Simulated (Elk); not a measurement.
# Magnetic state of BaCoSO from several starts

Wanted: the moments of BaCoSO and the energy of each order that was tried.

Method: PBE with U = 3.50 eV on Co d; all-electron APW+lo, Dirac cores, scalar-relativistic bands, in Elk 11.2.3 (patched build).

Experimental background.

“Magnetic and Electronic Properties of Single-Crystalline BaCoSO” (2019, arxiv:1911.03076) quotes from earlier work for BaCoSO, orthorhombic, BaZnSO type (powder from earlier work): moment (Co ordered moment, earlier neutron powder diffraction) 2.75 ± 0.02 μB [Literature value quoted for comparison; measurement temperature not stated; this work's …].

## Step 1: Starting point

The structure is orthorhombic, space group Cmcm (No. 63). The conventional cell has a = 4.035 Å, b = 12.914 Å, c = 6.180 Å, α = 90.00°, β = 90.00°, γ = 90.00°. Nearest to Ba lie 4 O at 2.93 Å and 5 S at 3.24 to 3.93 Å and 7 Co at 3.36 to 3.77 Å. Nearest to Co lie 2 O at 1.97 Å and 2 S at 2.37 Å. Nearest to S lie 2 Co at 2.37 Å and 5 Ba at 3.24 to 3.93 Å. Nearest to O lie 2 Co at 1.97 Å and 4 Ba at 2.93 Å. Farther neighbours and most contacts between anions are not listed.

The cell comes from a database of computed structures and need not be the stable phase.

## Step 2: Run 1 (ferro ++)

Parallel moments need no larger cell; this start tests for a ferromagnetic state only. A Hubbard term is added for the open shell, at a value in common use.

The last three numbers of an atom's line are a seed field in its sphere. It points against the wanted moment and shrinks by the factor reducebf each loop.

Input file elk.in:

```
tasks
  0
  33
  73

xctype
  20

rgkmax
  7.0

nempty
  8

swidth
  0.001837

reducebf
  0.6

epsengy
  1e-05

maxscl
  100

lmaxi
  3

spinpol
  .true.

sppath
  './'

avec
  3.81291929892 -12.20176694492 0.00000000000
  3.81291929892 12.20176694492 0.00000000000
  0.00000000000 0.00000000000 11.67764573507

atoms
  4
  'Ba.in'
  2
  0.6136220000 0.3863780000 0.2500000000   0.000000 0.000000 0.000000
  0.3863780000 0.6136220000 0.7500000000   0.000000 0.000000 0.000000
  'Co.in'
  2
  0.9056390000 0.0943610000 0.2500000000   0.000000 0.000000 -0.300000
  0.0943610000 0.9056390000 0.7500000000   0.000000 0.000000 -0.300000
  'S.in'
  2
  0.3095670000 0.6904330000 0.2500000000   0.000000 0.000000 0.000000
  0.6904330000 0.3095670000 0.7500000000   0.000000 0.000000 0.000000
  'O.in'
  2
  0.0000000000 0.0000000000 0.5000000000   0.000000 0.000000 0.000000
  0.0000000000 0.0000000000 0.0000000000   0.000000 0.000000 0.000000

ngridk
  6 6 4

dft+u
  1 1
  2 2 0.128623 0.000000

plot3d
  0 0 0
  1 0 0
  0 1 0
  0 0 1
  34 34 31
```

Command:

```
$ OMP_NUM_THREADS=8 elk
```

Numbers of over 12 decimals in the logs are rounded to 6 here.

What it wrote:

```text
Warning(init1): few empty states an atom for a second variation :    8.000000000
 they are its basis, with spin, DFT+U, afieldc (12 by default), in Hartree-Fock and RDMFT; 30 and more for pressures
Warning(gndstate): core states of species 2 leak from the muffin-tin :   0.2172188727E-02
Warning(gndstate): forces or DFT+U at lmaxo under 8 : 6
  [figures from our tests cut]: type lmaxo 8 and lmaxapw 10

--- INFO.OUT ---
┌─────────────────────────┐
│ Elk code version 11.2.3 │
└─────────────────────────┘

All units are atomic (Hartree, Bohr, etc.)

┌─────────────────────────────────────────────────┐
│ Ground-state run starting from atomic densities │
└─────────────────────────────────────────────────┘

Lattice vectors :
   3.812919299      -12.20176694       0.000000000
   3.812919299       12.20176694       0.000000000
   0.000000000       0.000000000       11.67764574

Reciprocal lattice vectors :
  0.8239336863     -0.2574703047       0.000000000
  0.8239336863      0.2574703047      -0.000000000
  -0.000000000       0.000000000      0.5380523994

Unit cell volume      :    1086.589817
Brillouin zone volume :   0.2282832119

Muffin-tin inner radius fraction :   0.1000000000E-01

Nuclei treated as point charges

Species : 1 (Ba)
 parameters loaded from : Ba.in
 name : barium
 nuclear charge    :   -56.00000000
 electronic charge :    56.00000000
 atomic mass :    250331.8071
 muffin-tin radius :    2.800000000
 number of radial points in muffin-tin :   1393
 inner part over the whole radius :   0.9950032293E-02
 number on inner part of muffin-tin    :    996
 approximate nuclear radius :   0.9171481901E-04
 number of mesh points to nuclear radius :    504
 atomic positions (lattice), magnetic fields (Cartesian) :
  1 :   0.11362200  0.38637800  0.25000000    0.00000000  0.00000000  0.00000000
  2 :  -0.11362200 -0.38637800 -0.25000000    0.00000000  0.00000000  0.00000000

Species : 2 (Co)
 parameters loaded from : Co.in
 name : cobalt
 nuclear charge    :   -27.00000000
 electronic charge :    27.00000000
 atomic mass :    107428.6517
 muffin-tin radius :    2.096158236
 number of radial points in muffin-tin :    993
 inner part over the whole radius :   0.9927323914E-02
 number on inner part of muffin-tin    :    698
 approximate nuclear radius :   0.7243775530E-04
 number of mesh points to nuclear radius :    336
 atomic positions (lattice), magnetic fields (Cartesian) :
  1 :   0.40563900  0.09436100  0.25000000    0.00000000  0.00000000 -0.30000000
  2 :  -0.40563900 -0.09436100 -0.25000000    0.00000000  0.00000000 -0.30000000

Species : 3 (S)
 parameters loaded from : S.in
 name : sulphur
 nuclear charge    :   -16.00000000
 electronic charge :    16.00000000
 atomic mass :    58450.91931
 muffin-tin radius :    2.200000000
 number of radial points in muffin-tin :    793
 inner part over the whole radius :   0.9890556315E-02
 number on inner part of muffin-tin    :    554
 approximate nuclear radius :   0.6195814986E-04
 number of mesh points to nuclear radius :    251
 atomic positions (lattice), magnetic fields (Cartesian) :
  1 :  -0.19043300 -0.30956700  0.25000000    0.00000000  0.00000000  0.00000000
  2 :   0.19043300  0.30956700 -0.25000000    0.00000000  0.00000000  0.00000000

Species : 4 (O)
 parameters loaded from : O.in
 name : oxygen
 nuclear charge    :   -8.000000000
 electronic charge :    8.000000000
 atomic mass :    29165.12205
 muffin-tin radius :    1.572118677
 number of radial points in muffin-tin :    593
 inner part over the whole radius :   0.9888259888E-02
 number on inner part of muffin-tin    :    406
 approximate nuclear radius :   0.5115538663E-04
 number of mesh points to nuclear radius :    174
 atomic positions (lattice), magnetic fields (Cartesian) :
  1 :   0.50000000  0.00000000  0.50000000    0.00000000  0.00000000  0.00000000
  2 :   0.50000000  0.00000000  0.00000000    0.00000000  0.00000000  0.00000000

Total number of atoms per unit cell :    8
Total muffin-tin volume :    382.8206370
 ratio of muffin-tin to unit cell volume :   0.3523138456

Spin treatment :
 spin-polarised
 global magnetic field (Cartesian) :    0.000000000       0.000000000       0.000000000
 collinear magnetisation in z-direction

Number of Bravais lattice symmetries :    8
Number of crystal symmetries         :    8
Crystal has inversion symmetry
Real symmetric eigensolver will be used

k-point grid :      6     6     4
k-point offset :    0.000000000       0.000000000       0.000000000
k-point set is reduced with full crystal symmetry group
Total number of k-points :       39

Muffin-tin radius times maximum |G+k| :    7.000000000
 using average radius
Maximum |G+k| for APW functions       :    3.230169073
Maximum (1/2)|G+k|²                   :    5.216996120
Maximum |G| for potential and density :    12.00000000
Constant for pseudocharge density :    8
 order of it for each species :   15  15  15  15
 order of it for pair densities of each species (exact exchange by exxq0 0: 15) :   15   9  10   4
Radial integration step length :    1

G-vector grid sizes :     49    49    45
Number of G-vectors :    31721

Maximum angular momentum used for
 APW functions            :    8
 outer part of muffin-tin :    6
 inner part of muffin-tin :    3

Total nuclear charge    :   -214.0000000
Total core charge       :    120.0000000
Total valence charge    :    94.00000000
Total excess charge     :    0.000000000
Total electronic charge :    214.0000000

Effective Wigner radius, rₛ :    1.066238637

Number of empty states         :     64
Total number of valence states :    224
Total number of core states    :    120

Third-order local-orbitals added for an l without core states : T
Total number of local-orbitals :    106

Exchange-correlation functional :     20     0     0
 Perdew-Burke-Ernzerhof, Phys. Rev. Lett. 77, 3865 (1996)
 gradient requirement :    1
 generalised gradient approximation (GGA)

DFT+U calculation
 fully localised limit (FLL)
 see Phys. Rev. B 52, R5467 (1995)
 species : 2 (Co), l = 2, U =   0.12862300, J =   0.00000000

Smearing type :    3
 Fermi-Dirac
Smearing width :   0.1837000000E-02
Effective electronic temperature (K) :    580.0787206

Mixing type :    3
 Broyden mixing, J. Phys. A: Math. Gen. 17, L317 (1984)

Kohn-Sham potential initialised from atomic data

┌──────────────────────────────┐
│ Self-consistent loop started │
└──────────────────────────────┘

┌─────────────────┐
│ Loop number : 1 │
└─────────────────┘

Energies :
 Fermi                       :     0.91078597179710E-01
 sum of occupied eigenvalues :     -12176.003897513
 electron kinetic            :      21156.730741767
 core electron kinetic       :      20297.997705944
[...]
Estimated indirect band gap :   0.1187471733E-02
 from k-point 5 to k-point 10
Estimated direct band gap   :   0.6333012342E-02
 at k-point 18

Charges :
 core                        :    120.0000000
 valence                     :    94.00000000
 interstitial                :    12.42581463
 muffin-tins (core leakage)
  species : 1 (Ba)
   atom 1                    :    53.53484402     (  0.5117927273E-05)
   atom 2                    :    53.53484402     (  0.5117927273E-05)
  species : 2 (Co)
   atom 1                    :    25.17054131     (  0.2194580875E-02)
   atom 2                    :    25.17054131     (  0.2194580875E-02)
  species : 3 (S)
   atom 1                    :    14.58447538     (  0.6969631243E-04)
   atom 2                    :    14.58447538     (  0.6969631243E-04)
  species : 4 (O)
   atom 1                    :    7.497231972     ( -0.1177350626E-06)
   atom 2                    :    7.497231972     ( -0.1177350626E-06)
 total in muffin-tins        :    201.5741854
 total calculated charge     :    213.9946326
 total charge                :    214.0000000
 error                       :   0.5367362373E-02

Moments :
 interstitial                :   0.3170478705
 muffin-tins
  species : 1 (Ba)
   atom 1                    :   0.3746572227E-02
   atom 2                    :   0.3746572227E-02
  species : 2 (Co)
   atom 1                    :    2.602285928
   atom 2                    :    2.602285928
  species : 3 (S)
   atom 1                    :   0.1367973951
   atom 2                    :   0.1367973951
  species : 4 (O)
   atom 1                    :   0.9858438977E-01
   atom 2                    :   0.9858438977E-01
 total in muffin-tins        :    5.682828571
 total moment                :    5.999876442

RMS change in Kohn-Sham potential (target) :    2.821905567     (  0.1000000000E-05)
Absolute change in total energy (target)   :    10.20419164     (  0.1000000000E-04)

[... loops 3 to 27 left out ...]

┌──────────────────┐
│ Loop number : 28 │
└──────────────────┘

Energies :
 Fermi                       :     0.237395
 sum of occupied eigenvalues :     -12148.950540307
 electron kinetic            :      21156.176701420
 core electron kinetic       :      20296.870994034
 Coulomb                     :     -40586.950038631
 Coulomb potential           :     -32543.482802599
 nuclear-nuclear             :     -1974.6926597214
 electron-nuclear            :     -44716.129110536
 Hartree                     :      6103.8717316263
 Madelung                    :     -24315.208637331
 xc potential                :     -761.28594810250
 xc effective B-field        :    -0.358491
 external B-field            :      0.000000
 exchange                    :     -574.25178619280
 correlation                 :     -10.414832042610
 DFT+U                       :     0.767419
 electron entropic           :    -0.45037829963186E-08
 total energy                :     -20014.672536086
 (external B-field energy excluded from total)

Density of states at Fermi energy :   0.8768025210E-04
 (states/Hartree/unit cell)

Estimated indirect band gap :   0.4773358049E-01
 from k-point 1 to k-point 4
Estimated direct band gap   :   0.5248900014E-01
 at k-point 4

Charges :
 core                        :    120.0000000
 valence                     :    94.00000000
 interstitial                :    12.98386656
 muffin-tins (core leakage)
  species : 1 (Ba)
   atom 1                    :    53.67960568     (  0.5046511333E-05)
   atom 2                    :    53.67960568     (  0.5046511333E-05)
  species : 2 (Co)
   atom 1                    :    25.25119423     (  0.2172188905E-02)
   atom 2                    :    25.25119423     (  0.2172188905E-02)
  species : 3 (S)
   atom 1                    :    14.58039893     (  0.7039660291E-04)
   atom 2                    :    14.58039893     (  0.7039660291E-04)
  species : 4 (O)
   atom 1                    :    6.996867885     ( -0.1146106943E-06)
   atom 2                    :    6.996867885     ( -0.1146106943E-06)
 total in muffin-tins        :    201.0161334
 total calculated charge     :    213.9946691
 total charge                :    214.0000000
 error                       :   0.5330867234E-02

Moments :
 interstitial                :   0.4481622797
 muffin-tins
  species : 1 (Ba)
   atom 1                    :   0.5711806470E-02
   atom 2                    :   0.5711806470E-02
  species : 2 (Co)
   atom 1                    :    2.553420300
   atom 2                    :    2.553420300
  species : 3 (S)
   atom 1                    :   0.7844736668E-01
   atom 2                    :   0.7844736668E-01
  species : 4 (O)
   atom 1                    :   0.1382904027
   atom 2                    :   0.1382904027
 total in muffin-tins        :    5.551739752
 total moment                :    5.999902032

RMS change in Kohn-Sham potential (target) :   0.3823880819E-06 (  0.1000000000E-05)
Absolute change in total energy (target)   :   0.4825851647E-06 (  0.1000000000E-04)

Convergence targets achieved

┌──────────────────┐
│ Loop number : 29 │
└──────────────────┘

Energies :
 Fermi                       :     0.237395
 sum of occupied eigenvalues :     -12148.950552892
 electron kinetic            :      21156.176713539
 core electron kinetic       :      20296.870996319
 Coulomb                     :     -40586.950047576
 Coulomb potential           :     -32543.482800118
 nuclear-nuclear             :     -1974.6926597214
 electron-nuclear            :     -44716.129130684
 Hartree                     :      6103.8717428303
 Madelung                    :     -24315.208647516
 xc potential                :     -761.28597502559
 xc effective B-field        :    -0.358491
 external B-field            :      0.000000
 exchange                    :     -574.25178692766
 correlation                 :     -10.414832056831
 DFT+U                       :     0.767419
 electron entropic           :    -0.45032962160721E-08
 total energy                :     -20014.672533658
 (external B-field energy excluded from total)

Density of states at Fermi energy :   0.8766961234E-04
 (states/Hartree/unit cell)

Estimated indirect band gap :   0.4773417348E-01
 from k-point 1 to k-point 4
Estimated direct band gap   :   0.5248942545E-01
 at k-point 4

Charges :
 core                        :    120.0000000
 valence                     :    94.00000000
 interstitial                :    12.98386666
 muffin-tins (core leakage)
  species : 1 (Ba)
   atom 1                    :    53.67960565     (  0.5046512797E-05)
   atom 2                    :    53.67960565     (  0.5046512797E-05)
  species : 2 (Co)
   atom 1                    :    25.25119442     (  0.2172188727E-02)
   atom 2                    :    25.25119442     (  0.2172188727E-02)
  species : 3 (S)
   atom 1                    :    14.58039838     (  0.7039659974E-04)
   atom 2                    :    14.58039838     (  0.7039659974E-04)
  species : 4 (O)
   atom 1                    :    6.996868213     ( -0.1146107094E-06)
   atom 2                    :    6.996868213     ( -0.1146107094E-06)
 total in muffin-tins        :    201.0161333
 total calculated charge     :    213.9946691
 total charge                :    214.0000000
 error                       :   0.5330868477E-02

Moments :
 interstitial                :   0.4481614544
 muffin-tins
  species : 1 (Ba)
   atom 1                    :   0.5711774603E-02
   atom 2                    :   0.5711774603E-02
  species : 2 (Co)
   atom 1                    :    2.553420482
   atom 2                    :    2.553420482
  species : 3 (S)
   atom 1                    :   0.7844712084E-01
   atom 2                    :   0.7844712084E-01
  species : 4 (O)
   atom 1                    :   0.1382909117
   atom 2                    :   0.1382909117
 total in muffin-tins        :    5.551740578
 total moment                :    5.999902033

┌──────────────────────────────┐
│ Self-consistent loop stopped │
└──────────────────────────────┘

Warning : core states of species 2 leak from the muffin-tin :   0.2172188727E-02

Warning : forces or DFT+U at lmaxo under 8 : 6

Wrote STATE.OUT
```

Wall time 11 min (8 threads of Arm Neoverse V2, shared host); peak memory 1.4 GiB.

Spin moment in the muffin-tin sphere by atom:

| atom | spin moment in the muffin-tin sphere (μB) |
| --- | --- |
| Ba1 | 0.01 |
| Ba2 | 0.01 |
| Co3 | 2.55 |
| Co4 | 2.55 |
| S5 | 0.08 |
| S6 | 0.08 |
| O7 | 0.14 |
| O8 | 0.14 |

Numbers from this step:

```
density of states at the Fermi level : 3.22e-6 states/eV/cell
moment between the spheres           : 0.4482 μB
magnetization                        : 6.000 μB
final state                          : ferromagnetic
```

After 29 cycles the largest moment stands at 2.55 μB.

(Part 1 of 2 ends here.)

[Logs and program files are shortened in this print: banners, set-up blocks, solver, clock and traceback lines can be left out without a mark of their own.]

[Logs are printed without paths, hosts, clocks, repeated set-up lines and the standing remarks that a program may print on its own settings, such as how far it seeks lower states.]

[Hosts, paths, dates, database ids (printed as entryN), source tags and the programs' standing remarks are cut or masked in the printed files.]

[Where a cell is said to come from a database of computed structures, the database is the Materials Project.]
